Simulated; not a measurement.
**Optical spectrum of CdF2 (model structure), level by level**

How far do the settings move the optical read-outs of CdF2 (model structure)? The cell was made here by substitution or stacking, whether or not such a phase is known.

Main program and level: unnamed code; DFT, PBE, plane-wave PAW, default files, scalar-relativistic, independent-particle optical response without local fields.

Report form: the programs' logs are mostly left out.

## Step 1: Set-up

The cell holds 3 atoms: 1 Cd and 2 F. Its edges and angles: a = 3.157 Å, b = 3.155 Å, c = 28.128 Å, α = 90.0°, β = 90.0°, γ = 89.9°. All Cl replaced by F in a single layer of CdCl2. Vacuum lies along c. The height across the vacuum is the one that the program set for its solve, not the one typed.

## Step 2: Relaxation

The structure was built or cut out here, so it is relaxed before any spectrum is computed.

This step: DFT, PBE, plane-wave PAW, default files, scalar-relativistic, relaxation.

input.yaml

```yaml
crystal:
  lattice:
    - [3.15743456, 0.0, 0.0]
    - [0.00502785, 3.15497897, 0.0]
    - [0.0, 0.0, 18.82076046]
  atoms:
    - { symbol: Cd, position: [0.00858746, 0.49800599, 0.50009281] }
    - { symbol: F, position: [0.0, 0.0, 0.44250487] }
    - { symbol: F, position: [0.50758646, 0.51474692, 0.55749513] }
  periodic: [true, true, false]
kpoints:
  mp_grid: { grid: [8, 8, 1] }
scf:
  occupations: { method: fermi_dirac, width: 0.05 }
hamiltonian:
  xc: pbe
  pseudopotentials: { kind: paw }
output:
  forces: true
  stress: true
relax:
  f_tol: 0.02
  max_steps: 50
  cell: {}
```

Started as:

```
$ dft run input.yaml --threads 4 --pin off --max-ram 8192MiB --backend cpu --events-out ev --progress --plain --runs-dir out
```

Elapsed: 2 min, on 4 threads of Intel Xeon Platinum 8259CL at 2.50GHz (Skylake/Cascade Lake), shared host; peak memory 0.86 GiB; 7.4 min of CPU time.

With the open boundary the program solves in a cell lengthened to 28.1 Å along the normal; volumes below are of that cell.

Step by step (22 of 28):

```tsv
step	energy less that of the first step (eV)	largest force component (eV/Å)	volume (Å³)
1	0.0000	4.4510	280.21
2	-1.3927	1.2532	308.22
4	-1.6475	0.1192	341.77
5	-1.6502	0.1652	341.79
6	-1.6643	0.0638	337.07
7	-1.6773	0.2407	327.07
9	-1.8095	0.3200	297.86
10	-1.8967	0.3084	283.63
11	-1.9720	0.4330	271.65
13	-2.0253	0.0163	279.89
14	-2.0253	0.0006	280.11
15*	-2.1708	0.0079	280.11
16	-2.2666	0.0418	286.92
18	-2.3280	0.1827	302.05
19	-2.3369	0.0093	298.99
20	-2.3370	0.0003	299.00
22	-2.3997	0.0499	306.38
23	-2.4008	0.0019	306.48
24	-2.4005	0.0018	307.02
25	-2.4006	0.0003	306.89
27	-2.4074	0.0022	307.41
28*	-2.4076	0.0022	307.41
```

Relaxation steps marked * repeat the geometry before them on a plane-wave basis chosen anew for their cell, so energy and pressure can jump there. Other such steps can lie between the rows shown.

```tsv
cell as run	before	after	change
a (Å)	3.157	3.551	+12.5 %
b (Å)	3.155	3.551	+12.6 %
γ (°)	89.91	60.06	-33.2 %
```

The atoms that moved most (Å, along periodic axes as changes of fractional coordinates times the final cell, across vacuum about the mean position):

```tsv
atom	dx	dy	dz	length
Cd1	0.413	-0.401	-0.001	0.576
F2	-0.549	-0.133	0.088	0.572
F3	0.136	0.534	-0.087	0.558
```

The relaxed structure:

```xyz
3
Lattice="3.4314 0.9148 0.0000 0.9196 3.4301 0.0000 0.0000 0.0000 28.1284" Properties=species:S:1:pos:R:3
Cd    0.9009    1.3154    9.4111
F    -0.5495   -0.1330    8.4160
F     2.3511    2.7637   10.4058
```

The relaxation ends with a largest force component of 0.0022 eV/Å.

## Step 3: Spectrum

The spectrum is a sum over vertical transitions between filled and empty bands at the fixed density, so many empty bands are needed.

This step: DFT, PBE, plane-wave PAW, default files, scalar-relativistic, independent-particle optical response without local fields.

input.yaml

```yaml
crystal:
  lattice:
    - [3.4314250001, 0.9148337505, 0.0]
    - [0.919586417, 3.4301214125, 0.0]
    - [0.0, 0.0, 28.1284082774]
  atoms:
    - { symbol: Cd, position: [0.172069967, 0.3375915743, 0.3345768229] }
    - { symbol: F, position: [-0.161272087, 0.0042339623, 0.2991978191] }
    - { symbol: F, position: [0.50537604, 0.6709273734, 0.3699397227] }
  periodic: [true, true, false]
kpoints:
  mp_grid: { grid: [9, 9, 1] }
scf:
  occupations: { method: fixed }
hamiltonian:
  xc: pbe
  pseudopotentials: { kind: paw }
output:
  optics:
    e_range: [0, 15]
    de: 0.05
    sigma: 0.1
    nscf_kmesh: { grid: [16, 16, 1] }
    bands: { spectra_wanted_up_to: 15 }
```

The job ended after 1.9 min (4 threads; peak memory 3.1 GiB).

Read-outs, printed or worked out from the files:

```
static polarisability along x                         : 0.6198 Å
onset (0.5 % absorbance, or the direct gap if higher) : 4.903 eV
strongest absorbance peak                             : 9.497 eV
peak absorbance                                       : 7.917 %
least direct gap on the mesh                          : 3.870 eV
bands summed                                          : 51
spectra valid up to                                   : 19.81 eV
program's estimate of the k-sum error in Im epsilon   : 0.09 %
electrons in the f-sum                                : 6.862
```

The absorbance of the free sheet, E ∥ x or y has structure finer than the step of the table below, so its rows give means over 0.5 eV, whole bins alone (the curve runs from 0 to 15 eV). Peaks (eV: height): 5.15: 2.90, 9.50: 7.92, 12.25: 5.12, 13.00: 4.09, 13.70: 4.60.

Absorbance of the free sheet, E ∥ x or y against photon energy; means over each step:

photon energy (eV), absorbance of the free sheet, E ∥ x or y (%) and a bar:
```
      3.5       0.00 
      4.0       0.05 
      4.5       0.22 #
      5.0       1.58 #######
      5.5       2.48 ############
      6.0       2.22 ##########
      6.5       2.03 ##########
      7.0       1.91 #########
      7.5       2.69 #############
      8.0       2.59 ############
      8.5       2.80 #############
      9.0       4.14 ###################
      9.5       6.37 ##############################
     10.0       2.63 ############
     10.5       2.30 ###########
     11.0       2.09 ##########
     11.5       2.96 ##############
     12.0       3.89 ##################
     12.5       3.92 ##################
     13.0       3.46 ################
     13.5       3.56 #################
     14.0       3.63 #################
     14.5       4.32 ####################
```

## Step 4: Functional r2SCAN

Against step 3, at the same geometry, the functional and the cutoff change.

One rung up from the GGA: a meta-GGA.

This step: DFT, r2SCAN, plane-wave PAW, default files, scalar-relativistic, independent-particle optical response without local fields.

Changes to input.yaml since step 3:

```diff
@@ -15,3 +15,3 @@
 hamiltonian:
-  xc: pbe
+  xc: r2scan
   pseudopotentials: { kind: paw }
```

Total energies of two functionals don't compare. The cutoff isn't typed and follows the default for these files.

Run time: 4 min. Hardware: 4 threads; peak memory 4.1 GiB.

Read-outs, printed or worked out from the files:

| Item | Value |
| --- | --- |
| static polarisability along x | 0.5338 Å |
| onset (0.5 % absorbance, or the direct gap if higher) | 5.605 eV |
| strongest absorbance peak | 10.36 eV |
| peak absorbance | 7.477 % |
| least direct gap on the mesh | 4.562 eV |
| bands summed | 48 |
| spectra valid up to | 19.61 eV |
| program's estimate of the k-sum error in Im epsilon | 0.12 % |
| electrons in the f-sum | 6.491 |

The absorbance of the free sheet has structure finer than the step of the table below, so its rows give means over 0.25 eV, whole bins alone (the curve runs from 0 to 15 eV). Peaks (eV: height): base run 5.150: 2.90, 9.500: 7.92, 12.250: 5.12, 13.000: 4.09, 13.700: 4.60; functional r2SCAN 5.850: 2.77, 10.350: 7.46, 13.100: 5.23, 14.550: 4.60.

The runs together. Table of absorbance of the free sheet by photon energy; means over each step:

```tsv
photon energy (eV)	base run (%)	functional r2SCAN (%)
3.50	0	0
3.75	0.00251	0
4.00	0.0502	0
4.25	0.135	0
4.50	0.215	0.00657
4.75	0.305	0.0661
5.00	1.57	0.148
5.25	2.73	0.225
5.50	2.46	0.351
5.75	2.33	1.95
6.00	2.22	2.57
6.25	2.12	2.36
6.50	2.03	2.24
6.75	1.94	2.14
7.00	1.86	2.05
7.25	2.27	1.96
7.50	2.76	1.88
7.75	2.68	1.80
8.00	2.58	1.98
8.25	2.58	2.67
8.50	2.79	2.61
8.75	3.08	2.54
9.00	3.94	2.44
9.25	5.88	2.60
9.50	7.24	2.86
9.75	3.99	3.42
10.00	2.51	4.91
10.25	2.34	6.50
10.50	2.26	5.29
10.75	2.22	2.82
11.00	2.02	2.22
11.25	2.45	2.28
11.50	3.05	2.37
11.75	3.04	2.07
12.00	3.90	2.08
12.25	4.80	2.81
12.50	3.71	2.60
12.75	3.23	3.31
13.00	3.79	4.63
13.25	2.91	4.26
13.50	3.53	3.39
13.75	4.44	3.49
14.00	3.55	2.88
14.25	3.20	3.17
14.50	4.24	4.36
14.75	5.61	3.49
```

The static polarisability goes from 0.620 to 0.534 Å, the least direct gap goes from 3.87 to 4.56 eV, the onset goes from 4.90 to 5.60 eV and the strongest peak goes from 9.50 to 10.4 eV, at 2.1 times the base run's time.

## Step 5: Scissors of 0.8 eV

A scissors shift moves all empty bands up rigidly, as a cheap stand-in for the quasiparticle correction.

This step: DFT, PBE, plane-wave PAW, default files, scalar-relativistic, independent-particle optical response without local fields.

Changes to input.yaml since step 4:

```diff
@@ -15,3 +15,3 @@
 hamiltonian:
-  xc: r2scan
+  xc: pbe
   pseudopotentials: { kind: paw }
@@ -22,2 +22,3 @@
     sigma: 0.1
+    scissors: 0.8
     nscf_kmesh: { grid: [16, 16, 1] }
```

The job ended after 1.8 min (4 threads; peak memory 3 GiB; 7 min of CPU time).

Numbers from this step:

```
static polarisability along x                         : 0.5756 Å
onset (0.5 % absorbance, or the direct gap if higher) : 5.681 eV
strongest absorbance peak                             : 10.30 eV
peak absorbance                                       : 8.525 %
least direct gap on the mesh                          : 4.670 eV
bands summed                                          : 47
spectra valid up to                                   : 19.32 eV
program's estimate of the k-sum error in Im epsilon   : 0.1 %
electrons in the f-sum                                : 6.483
```

The absorbance of the free sheet has structure finer than the step of the table below, so its rows give means over 0.5 eV, whole bins alone (the curve runs from 0 to 15 eV). Peaks (eV: height): base run 5.15: 2.90, 9.50: 7.92, 12.25: 5.12, 13.00: 4.09, 13.70: 4.60; scissors of 0.8 eV 5.95: 3.33, 10.30: 8.52, 13.05: 5.44, 13.80: 4.33, 14.50: 4.85.

The runs together. The absorbance of the free sheet by photon energy; means over each step:

```tsv
photon energy (eV)	base run (%)	scissors of 0.8 eV (%)
3.5	3.2e-5	0
4.0	0.0547	0
4.5	0.215	0.00521
5.0	1.58	0.140
5.5	2.48	0.372
6.0	2.22	2.81
6.5	2.03	2.68
7.0	1.91	2.41
7.5	2.69	2.19
8.0	2.59	2.44
8.5	2.80	2.97
9.0	4.14	2.84
9.5	6.37	3.31
10.0	2.63	5.90
10.5	2.30	5.36
11.0	2.09	2.53
11.5	2.96	2.36
12.0	3.89	2.53
12.5	3.92	3.34
13.0	3.46	4.70
13.5	3.56	3.62
14.0	3.63	3.41
14.5	4.32	4.39
```

The static polarisability goes from 0.620 to 0.576 Å, the least direct gap goes from 3.87 to 4.67 eV, the onset goes from 4.90 to 5.68 eV and the strongest peak goes from 9.50 to 10.3 eV, at about the same cost.

## Step 6: One more variant

In this try the input is made faulty on purpose, to show what that does.

The cell differs from the one that the last finished run ended in (a 3.551 → 2.486 Å, b 3.551 → 2.486 Å, c 28.128 → 19.690 Å).

Changes to input.yaml since step 5:

```diff
@@ -2,5 +2,5 @@
   lattice:
-    - [3.4314250001, 0.9148337505, 0.0]
-    - [0.919586417, 3.4301214125, 0.0]
-    - [0.0, 0.0, 28.1284082774]
+    - [2.4019975, 0.64038363, 0.0]
+    - [0.64371049, 2.40108499, 0.0]
+    - [0.0, 0.0, 19.68988579]
   atoms:
@@ -14,2 +14,3 @@
   occupations: { method: fixed }
+  max_iter: 80
 hamiltonian:
@@ -22,3 +23,2 @@
     sigma: 0.1
-    scissors: 0.8
     nscf_kmesh: { grid: [16, 16, 1] }
```

Run time: 25 s. Hardware: 4 threads; peak memory 0.77 GiB.

Residual by cycle:

cycle, log10 residual and a bar from the least value:
```
        1        0.3 ##############################
        8       -4.4 #######
       15       -5.5 #
       23       -5.5 #
       30       -5.7 
       37       -5.8 
       44       -3.4 ############
       51       -3.5 ###########
       58       -3.4 ############
       66       -3.4 ############
       73       -3.4 ############
       80       -5.6 #
```

The run stopped without converging, so none of its numbers is a property of the system.

After 80 cycles the residual stands at 2.4e-6, against 2.0e-6 at cycle 41 and a least value of 1.7e-6. The cap of 80 cycles in the input ended the loop.

The program's message: “Error: did not converge after 80 iterations: dr2 = 2.37e-6 (threshold 1.00e-11), under the density mixer `msr1`, which `scf.mixing.algorithm: auto` chose by the deck's other keys (type `scf.mixing.alg …”

The fault put into the input: a lattice far too small (crystal.lattice).

The cure is to go back to the base run's input.

## Step 7: Functional LDA

Another local or semilocal functional on the same cell shows how much of the result is the choice of functional.

This step: DFT, LDA, plane-wave PAW, default files, scalar-relativistic, independent-particle optical response without local fields.

input.yaml, the sections that differ from step 6:

```yaml
crystal:
  lattice:
    - [3.4314250001, 0.9148337505, 0.0]
    - [0.919586417, 3.4301214125, 0.0]
    - [0.0, 0.0, 28.1284082774]
  atoms:
    - { symbol: Cd, position: [0.172069967, 0.3375915743, 0.3345768229] }
    - { symbol: F, position: [-0.161272087, 0.0042339623, 0.2991978191] }
    - { symbol: F, position: [0.50537604, 0.6709273734, 0.3699397227] }
  periodic: [true, true, false]
scf:
  occupations: { method: fixed }
hamiltonian:
  xc: lda
  pseudopotentials: { kind: paw }
# kpoints, output: as in step 6
```

Run time: 2 min. Hardware: 4 threads; peak memory 3 GiB.

Numbers from this step:

- static polarisability along x: 0.6547 Å
- onset (0.5 % absorbance, or the direct gap if higher): 4.752 eV
- strongest absorbance peak: 14.65 eV
- peak absorbance: 8.989 %
- least direct gap on the mesh: 3.671 eV
- bands summed: 50
- spectra valid up to: 19.70 eV
- electrons in the f-sum: 7.050

The absorbance of the free sheet has structure finer than the step of the table below, so its rows give means over 0.5 eV, whole bins alone (the curve runs from 0 to 15 eV). Peaks (eV: height): base run 5.15: 2.90, 9.50: 7.92, 12.25: 5.12, 13.00: 4.09, 13.70: 4.60; functional LDA 5.00: 3.02, 9.35: 8.00, 12.20: 6.59, 13.00: 4.40, 13.85: 4.67, 14.65: 8.99.

The runs together. Absorbance of the free sheet against photon energy; means over each step:

```tsv
photon energy (eV)	base run (%)	functional LDA (%)
3.0	0	0
3.5	3.2e-5	0.00420
4.0	0.0547	0.117
4.5	0.215	0.287
5.0	1.58	2.34
5.5	2.48	2.46
6.0	2.22	2.23
6.5	2.03	2.04
7.0	1.91	1.97
7.5	2.69	2.89
8.0	2.59	2.81
8.5	2.80	3.23
9.0	4.14	5.72
9.5	6.37	5.45
10.0	2.63	2.23
10.5	2.30	2.53
11.0	2.09	1.85
11.5	2.96	2.97
12.0	3.89	4.89
12.5	3.92	3.56
13.0	3.46	3.72
13.5	3.56	3.52
14.0	3.63	3.99
14.5	4.32	6.38
```

The static polarisability goes from 0.620 to 0.655 Å, the least direct gap goes from 3.87 to 3.67 eV and the onset goes from 4.90 to 4.75 eV, at about the same cost.

## Step 8: Spin-orbit coupling

Does spin-orbit coupling matter here? It needs spinor wave functions, so it costs several times more.

This step: DFT, PBE, plane-wave PAW, default files, with spin-orbit coupling, independent-particle optical response without local fields.

Changes to input.yaml since step 7:

```diff
@@ -15,4 +15,7 @@
 hamiltonian:
-  xc: lda
-  pseudopotentials: { kind: paw }
+  xc: pbe
+  pseudopotentials: { kind: paw_fr }
+magnetization:
+  noncollinear: true
+  spin_orbit: true
 output:
```

It took 18 min on 4 threads; peak memory 5.6 GiB; 65 min of CPU time.

Numbers from this step:

* static polarisability along x: 0.6204 Å
* onset (0.5 % absorbance, or the direct gap if higher): 4.895 eV
* strongest absorbance peak: 9.477 eV
* peak absorbance: 7.838 %
* least direct gap on the mesh: 3.832 eV
* bands summed: 100
* spectra valid up to: 19.44 eV
* electrons in the f-sum: 6.756

The absorbance of the free sheet has structure finer than the step of the table below, so its rows give means over 0.5 eV, whole bins alone (the curve runs from 0 to 15 eV). Peaks (eV: height): base run 5.15: 2.90, 9.50: 7.92, 12.25: 5.12, 13.00: 4.09, 13.70: 4.60; spin-orbit coupling 5.15: 2.87, 9.50: 7.78, 12.25: 5.07, 13.00: 4.06, 13.70: 4.68.

The runs together. The absorbance of the free sheet by photon energy; means over each step:

```tsv
photon energy (eV)	base run (%)	spin-orbit coupling (%)
3.5	3.2e-5	6.2e-5
4.0	0.0547	0.0564
4.5	0.215	0.218
5.0	1.58	1.57
5.5	2.48	2.48
6.0	2.22	2.22
6.5	2.03	2.03
7.0	1.91	1.93
7.5	2.69	2.70
8.0	2.59	2.58
8.5	2.80	2.80
9.0	4.14	4.17
9.5	6.37	6.41
10.0	2.63	2.59
10.5	2.30	2.30
11.0	2.09	2.12
11.5	2.96	2.99
12.0	3.89	3.95
12.5	3.92	3.81
13.0	3.46	3.51
13.5	3.56	3.66
14.0	3.63	3.57
14.5	4.32	4.57
```

The static polarisability stays at 0.620 Å, the least direct gap goes from 3.87 to 3.83 eV, the onset stays at 4.90 eV and the strongest peak goes from 9.50 to 9.48 eV, at 9.4 times the base run's time.

## Step 9: Cost and result

Missteps, static runs and runs along another axis are left out of this table.

Times are for 4 threads of Intel Xeon Platinum 8259CL at 2.50GHz (Skylake/Cascade Lake), shared host. The series side by side:

```tsv
no.	run	static polarisability along x (Å)	least direct gap on the mesh (eV)	onset (0.5 % absorbance, or the direct gap if higher) (eV)	time	memory (GiB)
1	spectrum	0.6198	3.870	4.903	1.9 min	3.1
2	functional r2SCAN	0.5338	4.562	5.605	4 min	4.1
3	scissors of 0.8 eV	0.5756	4.670	5.681	1.8 min	3.0
4	functional LDA	0.6547	3.671	4.752	2 min	3.0
5	spin-orbit coupling	0.6204	3.832	4.895	18 min	5.6
```

## Step 10: Outcome

| Property | Result |
| --- | --- |
| static polarisability along x | 0.620 Å |
| onset (0.5 % absorbance, or the direct gap if higher) | 4.90 eV |
| strongest absorbance peak | 9.50 eV |
| peak absorbance | 7.92 % |

The static polarisability, missteps apart, moves most in “functional r2SCAN” (-14 %), “scissors of 0.8 eV” (-7 %) and “functional LDA” (+6 %). It changes by under 1 % in “spin-orbit coupling”. The absorbance passes 0.5 % only at 4.90 eV, 1.03 eV above the least direct gap: the lowest transitions are weak or forbidden for this polarisation, or few states take part. Across the runs of step 9 the static polarisability along x runs from 0.534 Å (functional r2SCAN) to 0.655 Å (functional LDA), while the wall time spans a factor of 9.8. Excitons and phonon-assisted transitions are missing, and so are local fields; PBE gaps are as a rule too small, which pulls the onset down and the polarisability up. In the base run ε includes the program's bounded estimate of what the bands above those summed add. In the base run the cell is 28.1 Å high, and the in-plane polarisability is (ε − 1) times that height over 4π; a run in another cell uses its own height.

[Logs are printed without paths, hosts, clocks, repeated set-up lines and the standing remarks that a program may print on its own settings, such as how far it seeks lower states.]

[Hosts, paths, dates, database ids (printed as entryN), source tags and the programs' standing remarks are cut or masked in the printed files.]
